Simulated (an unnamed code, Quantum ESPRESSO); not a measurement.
# RbCl (Pm-3m): third-order response

Wanted: vibrational spectra of RbCl (Pm-3m) from linear and non-linear response.

Method: DFT LDA, scalar-relativistic, plane waves, PseudoDojo norm-conserving pseudopotentials, in Quantum ESPRESSO 8.0 development, patched.

**1. The structure**

It takes space group Pm-3m (No. 221, cubic). Conventional cell: a = 3.936 Å, b = 3.936 Å, c = 3.936 Å, α = 90.00°, β = 90.00°, γ = 90.00°. Nearest to Rb lie 8 Cl at 3.41 Å. Nearest to Cl lie 8 Rb at 3.41 Å. Farther neighbours and most contacts between anions are not listed.

**2. A probe with smearing**

Before anything dear is run, a loose run with smearing shows whether this is a metal and how far the cell is from rest.

probe.in

```
&control
   calculation = 'scf'
   prefix = 'x'
   outdir = './tmp'
   pseudo_dir = './pseudo'
   tprnfor = .true.
   tstress = .true.
   verbosity = 'high'
/
&system
   ibrav = 1
   celldm(1) = 7.4379063
   nat = 2
   ntyp = 2
   ecutwfc = 56.0
   occupations = 'smearing'
   smearing = 'gaussian'
   degauss = 0.01
/
&electrons
   conv_thr = 1.0d-07
   mixing_beta = 0.7
   electron_maxstep = 100
/
ATOMIC_SPECIES
 Rb     85.4678  Rb.upf
 Cl     35.4500  Cl.upf
ATOMIC_POSITIONS crystal
 Rb     0.000000000   0.000000000   0.000000000
 Cl     0.500000000   0.500000000   0.500000000
K_POINTS automatic
 4 4 4 0 0 0
```

The run is started by

```
OMP_NUM_THREADS=1 mpirun -n 2 pw.x -nk 2 -in probe.in > probe.out
```

Output:

```text
[banners, grids, parts of the stress and lines that vanish by symmetry left out]
Program PWSCF v.8.0dev
     bravais-lattice index     =            1
     lattice parameter (alat)  =       7.4379  a.u.
[...]
kinetic-energy cutoff     =      56.0000  Ry
     charge density cutoff     =     224.0000  Ry
     scf convergence threshold =      1.0E-07
[...]
Exchange-correlation= SLA-PW-NOGX-NOGC
                           (   1   4   0   0   0   0   0)
[...]
48 Sym. Ops., with inversion, found
[...]
(     0          1          0      )
                  (     0          0          1      )
[...]
(  0.0000000  1.0000000  0.0000000 )
                  (  0.0000000  0.0000000  1.0000000 )
[...]
(     0         -1          0      )
                  (     0          0          1      )
[...]
(     0          0          1      )
                  (     1          0          0      )
[...]
( -1.0000000  0.0000000  0.0000000 )
                  (  0.0000000  1.0000000  0.0000000 )
[...]
number of k points=    10  Gaussian smearing, width (Ry)=  0.0100
[...]
c_bands:  1 eigenvalues not converged
[...]
End of self-consistent calculation
[...]
the Fermi energy is     5.5284 ev
!    total energy              =     -87.30081527 Ry
[...]
convergence has been achieved in   6 iterations
[...]
atom    1 type  1   force =     0.00000000    0.00000000    0.00000000
     atom    2 type  2   force =     0.00000000    0.00000000    0.00000000
[...]
Total force =     0.000000     Total SCF correction =     0.000000
[...]
total   stress  (Ry/bohr**3)                   (kbar)     P=      -23.50
[...]
XML data file, charge density, pseudopotentials, collected wavefunctions

   JOB DONE.
```

Wall time 8.8 s (2 MPI ranks of AMD EPYC 7R13 (Zen 3), shared host); 17 s of CPU time.

Read from the output:

```
volume per atom   : 30.49 Å³
pressure          : -2.35 GPa
gap on the k-mesh : 4.522 eV
```

A gap of 4.5 eV opens on this mesh, so the crystal is taken as an insulator; the start stands at -2.4 GPa.

**3. Relaxing the cell and atoms**

The relaxation runs at a cutoff a fifth above that of the response, since stress converges more slowly with the basis than frequencies do. Forces and stress are brought to rest with tight thresholds.

relax.in

```
&control
   calculation = 'vc-relax'
   prefix = 'x'
   outdir = './tmp'
   pseudo_dir = './pseudo'
   tprnfor = .true.
   tstress = .true.
   forc_conv_thr = 2.0d-05
   etot_conv_thr = 1.0d-07
   nstep = 40
/
&system
   ibrav = 1
   celldm(1) = 7.4379063
   nat = 2
   ntyp = 2
   ecutwfc = 67
   occupations = 'fixed'
   nbnd = 10
/
&electrons
   conv_thr = 1.0d-11
   mixing_beta = 0.7
   electron_maxstep = 100
/
&ions
/
&cell
   press_conv_thr = 0.2
/
ATOMIC_SPECIES
 Rb     85.4678  Rb.upf
 Cl     35.4500  Cl.upf
ATOMIC_POSITIONS crystal
 Rb     0.000000000   0.000000000   0.000000000
 Cl     0.500000000   0.500000000   0.500000000
K_POINTS automatic
 6 6 6 0 0 0
```

The run is started by

```
OMP_NUM_THREADS=1 mpirun -n 2 pw.x -nk 2 -in relax.in > relax.out
```

Output:

```text
[banners, grids, parts of the stress and lines that vanish by symmetry left out]
[banner, memory and clock lines left out]
Program PWSCF v.8.0dev

[...]
kinetic-energy cutoff     =      67.0000  Ry
     charge density cutoff     =     268.0000  Ry
     scf convergence threshold =      1.0E-11
[...]
energy convergence thresh.=      1.0E-07
     force convergence thresh. =      2.0E-05
     press convergence thresh. =      2.0E-01
     Exchange-correlation= SLA-PW-NOGX-NOGC
                           (   1   4   0   0   0   0   0)
[...]
48 Sym. Ops., with inversion, found
[...]
number of k points=    20
[...]
End of self-consistent calculation
[...]
highest occupied, lowest unoccupied level (ev):     2.4028    6.9272
!    total energy              =     -87.30100522 Ry
[...]
convergence has been achieved in  10 iterations
[...]
atom    1 type  1   force =     0.00000000    0.00000000    0.00000000
     atom    2 type  2   force =     0.00000000    0.00000000    0.00000000
     Total force =     0.000000     Total SCF correction =     0.000000
[...]
total   stress  (Ry/bohr**3)                   (kbar)     P=      -23.35
[...]
number of bfgs steps    =   0
[...]
CELL_PARAMETERS (alat=  7.43790630)
[...]
ATOMIC_POSITIONS (crystal)
Rb               0.0000000000        0.0000000000        0.0000000000
Cl               0.5000000000        0.5000000000        0.5000000000
[...]
New effective cutoffs (rho, wfc):  269.02   67.53
[...]
End of self-consistent calculation
[...]
highest occupied, lowest unoccupied level (ev):     2.5014    7.0789
!    total energy              =     -87.30175161 Ry
[...]
convergence has been achieved in   7 iterations
[...]
atom    1 type  1   force =     0.00000000    0.00000000    0.00000000
     atom    2 type  2   force =     0.00000000    0.00000000    0.00000000
     Total force =     0.000000     Total SCF correction =     0.000000
[...]
total   stress  (Ry/bohr**3)                   (kbar)     P=      -21.62
[...]
number of bfgs steps    =   1
[...]
WARNING: bfgs curvature condition failed, Theta= 0.871
[...]
CELL_PARAMETERS (alat=  7.43790630)
[...]
ATOMIC_POSITIONS (crystal)
Rb               0.0000000000        0.0000000000        0.0000000000
Cl               0.5000000000        0.5000000000        0.5000000000
[...]
New effective cutoffs (rho, wfc):  272.26   68.35
[...]
End of self-consistent calculation
[...]
highest occupied, lowest unoccupied level (ev):     2.6528    7.3126
!    total energy              =     -87.30274793 Ry
[...]
convergence has been achieved in   8 iterations
[...]
atom    1 type  1   force =     0.00000000    0.00000000    0.00000000
     atom    2 type  2   force =     0.00000000    0.00000000    0.00000000
     Total force =     0.000000     Total SCF correction =     0.000000
[...]
total   stress  (Ry/bohr**3)                   (kbar)     P=      -18.77
[...]
number of bfgs steps    =   2
[...]
CELL_PARAMETERS (alat=  7.43790630)
[...]
ATOMIC_POSITIONS (crystal)
[...]
New effective cutoffs (rho, wfc):  277.24   69.60
[...]
End of self-consistent calculation
[...]
convergence has been achieved in  10 iterations
[...]
atom    1 type  1   force =     0.00000000    0.00000000    0.00000000
     atom    2 type  2   force =     0.00000000    0.00000000    0.00000000
     Total force =     0.000000     Total SCF correction =     0.000000
[...]
total   stress  (Ry/bohr**3)                   (kbar)     P=       -4.81
[...]
number of bfgs steps    =   4
[...]
CELL_PARAMETERS (alat=  7.43790630)
[...]
ATOMIC_POSITIONS (crystal)
[...]
New effective cutoffs (rho, wfc):  289.04   72.56
[...]
highest occupied, lowest unoccupied level (ev):     3.4600    8.5731
!    total energy              =     -87.30506989 Ry
[...]
convergence has been achieved in   8 iterations
[...]
atom    1 type  1   force =     0.00000000    0.00000000    0.00000000
     atom    2 type  2   force =     0.00000000    0.00000000    0.00000000
     Total force =     0.000000     Total SCF correction =     0.000000
[...]
total   stress  (Ry/bohr**3)                   (kbar)     P=        0.68
[...]
number of bfgs steps    =   5
[...]
CELL_PARAMETERS (alat=  7.43790630)
[...]
ATOMIC_POSITIONS (crystal)
[...]
New effective cutoffs (rho, wfc):  288.54   72.43
[...]
highest occupied, lowest unoccupied level (ev):     3.4353    8.5342
!    total energy              =     -87.30507199 Ry
[...]
convergence has been achieved in   7 iterations
[...]
atom    1 type  1   force =     0.00000000    0.00000000    0.00000000
     atom    2 type  2   force =     0.00000000    0.00000000    0.00000000
     Total force =     0.000000     Total SCF correction =     0.000000
[...]
total   stress  (Ry/bohr**3)                   (kbar)     P=       -0.03
[...]
number of bfgs steps    =   6
[...]
CELL_PARAMETERS (alat=  7.43790630)
[...]
ATOMIC_POSITIONS (crystal)
[...]
New effective cutoffs (rho, wfc):  288.56   72.44
[...]
End of self-consistent calculation
[...]
highest occupied, lowest unoccupied level (ev):     3.4362    8.5357
!    total energy              =     -87.30507200 Ry
[...]
convergence has been achieved in   4 iterations
[...]
atom    1 type  1   force =     0.00000000    0.00000000    0.00000000
     atom    2 type  2   force =     0.00000000    0.00000000    0.00000000
     Total force =     0.000000     Total SCF correction =     0.000000
[...]
total   stress  (Ry/bohr**3)                   (kbar)     P=        0.00
[...]
bfgs converged in   8 scf cycles and   7 bfgs steps
[...]
End of BFGS Geometry Optimization
     Final enthalpy           =     -87.3050719957 Ry
     File ./tmp/x.bfgs deleted, as requested
[...]
CELL_PARAMETERS (alat=  7.43790630)
[...]
ATOMIC_POSITIONS (crystal)
Rb               0.0000000000        0.0000000000        0.0000000000
Cl               0.5000000000        0.5000000000        0.5000000000
[...]
Final scf calculation at the relaxed structure.
[...]
kinetic-energy cutoff     =      67.0000  Ry
     charge density cutoff     =     268.0000  Ry
     scf convergence threshold =      1.0E-13
[...]
press convergence thresh. =      2.0E-01
     Exchange-correlation= SLA-PW-NOGX-NOGC
                           (   1   4   0   0   0   0   0)
[...]
48 Sym. Ops., with inversion, found
[...]
number of k points=    20
[...]
End of self-consistent calculation
[...]
highest occupied, lowest unoccupied level (ev):     3.4362    8.5357
!    total energy              =     -87.30506879 Ry
[...]
convergence has been achieved in  10 iterations
[...]
atom    1 type  1   force =     0.00000000    0.00000000    0.00000000
     atom    2 type  2   force =     0.00000000    0.00000000    0.00000000
     Total force =     0.000000     Total SCF correction =     0.000000
[...]
total   stress  (Ry/bohr**3)                   (kbar)     P=        0.01
[...]
XML data file, charge density, pseudopotentials, collected wavefunctions
```

It took 2.2 min on 2 MPI ranks; 4.4 min of CPU time.

The steps of the relaxation:

```
step  energy less that of the first step (eV)  largest force (eV/Å)  pressure (GPa)  volume (Å³)
   1                                   0.0000                0.0000           -2.33        60.98
   2                                  -0.0102                0.0000           -2.16        60.25
   3                                  -0.0237                0.0000           -1.88        59.18
   4                                  -0.0399                0.0000           -1.38        57.59
   5                                  -0.0538                0.0000           -0.48        55.26
   6                                  -0.0553                0.0000            0.07        54.10
   7                                  -0.0553                0.0000            0.00        54.24
   8                                  -0.0553                0.0000            0.00        54.24
   9                                  -0.0553                0.0000            0.00        54.24
```

```
conventional cell, symmetrised  before  after   change
                         a (Å)   3.936  3.785   -3.8 %
                         b (Å)   3.936  3.785   -3.8 %
                         c (Å)   3.936  3.785   -3.8 %
              volume (Å³/atom)   30.49  27.12  -11.1 %
```

Final coordinates:

```xyz
2
Lattice="3.7853 0.0000 0.0000 0.0000 3.7853 0.0000 0.0000 0.0000 3.7853" Properties=species:S:1:pos:R:3 pbc="T T T"
Rb    0.0000    0.0000    0.0000
Cl    1.8926    1.8926    1.8926
```

The last row of the table of steps is pw.x's closing run on a basis chosen anew for the final cell, so its energy can jump.

Read from the output:

| Quantity | Value |
| --- | --- |
| volume per atom | 27.12 Å³ |
| pressure | 0.001 GPa |
| gap on the k-mesh | 5.100 eV |

The volume changes by -11.1 % from the cell with which this run began.

**4. Self-consistent run for the response**

The response is built on this ground state, so it is converged far tighter than an energy would need. With a gap, occupations are fixed, which also allows the response to an electric field.

scf.in

```
&control
   calculation = 'scf'
   prefix = 'x'
   outdir = './tmp'
   pseudo_dir = './pseudo'
   tprnfor = .true.
   tstress = .true.
/
&system
   ibrav = 1
   celldm(1) = 7.1531726
   nat = 2
   ntyp = 2
   ecutwfc = 56.0
   occupations = 'fixed'
   nbnd = 10
/
&electrons
   conv_thr = 1.0d-12
   mixing_beta = 0.7
   electron_maxstep = 100
/
ATOMIC_SPECIES
 Rb     85.4678  Rb.upf
 Cl     35.4500  Cl.upf
ATOMIC_POSITIONS crystal
 Rb     0.000000000   0.000000000   0.000000000
 Cl     0.500000000   0.500000000   0.500000000
K_POINTS automatic
 6 6 6 0 0 0
```

The run is started by

```
OMP_NUM_THREADS=1 mpirun -n 2 pw.x -nk 2 -in scf.in > scf.out
```

Output:

```text
[banners, grids, parts of the stress and lines that vanish by symmetry left out]
[banner, memory and clock lines left out]
Program PWSCF v.8.0dev

[...]
kinetic-energy cutoff     =      56.0000  Ry
     charge density cutoff     =     224.0000  Ry
     scf convergence threshold =      1.0E-12
[...]
Exchange-correlation= SLA-PW-NOGX-NOGC
                           (   1   4   0   0   0   0   0)
[...]
48 Sym. Ops., with inversion, found
[...]
number of k points=    20
[...]
End of self-consistent calculation
[...]
highest occupied, lowest unoccupied level (ev):     3.4364    8.5357
!    total energy              =     -87.30499180 Ry
[...]
convergence has been achieved in  10 iterations
[...]
atom    1 type  1   force =     0.00000000    0.00000000    0.00000000
     atom    2 type  2   force =     0.00000000    0.00000000    0.00000000
     Total force =     0.000000     Total SCF correction =     0.000000
[...]
total   stress  (Ry/bohr**3)                   (kbar)     P=       -0.29
[...]
XML data file, charge density, pseudopotentials, collected wavefunctions
```

It took 16 s on 2 MPI ranks; 30 s of CPU time.

Numbers from this step:

| Property | Result |
| --- | --- |
| pressure | -0.02900 GPa |
| gap on the k-mesh | 5.099 eV |

The cell stands at -0.029 GPa, close enough for phonons.

(Continued in part 2 of 3.)

[Host names and launcher messages were left out of these logs when they were recorded.]

[Logs are printed without paths, hosts, clocks, repeated set-up lines and the standing remarks that a program may print on its own settings, such as how far it seeks lower states.]

[Hosts, paths, dates, database ids (printed as entryN), source tags and the programs' standing remarks are cut or masked in the printed files.]
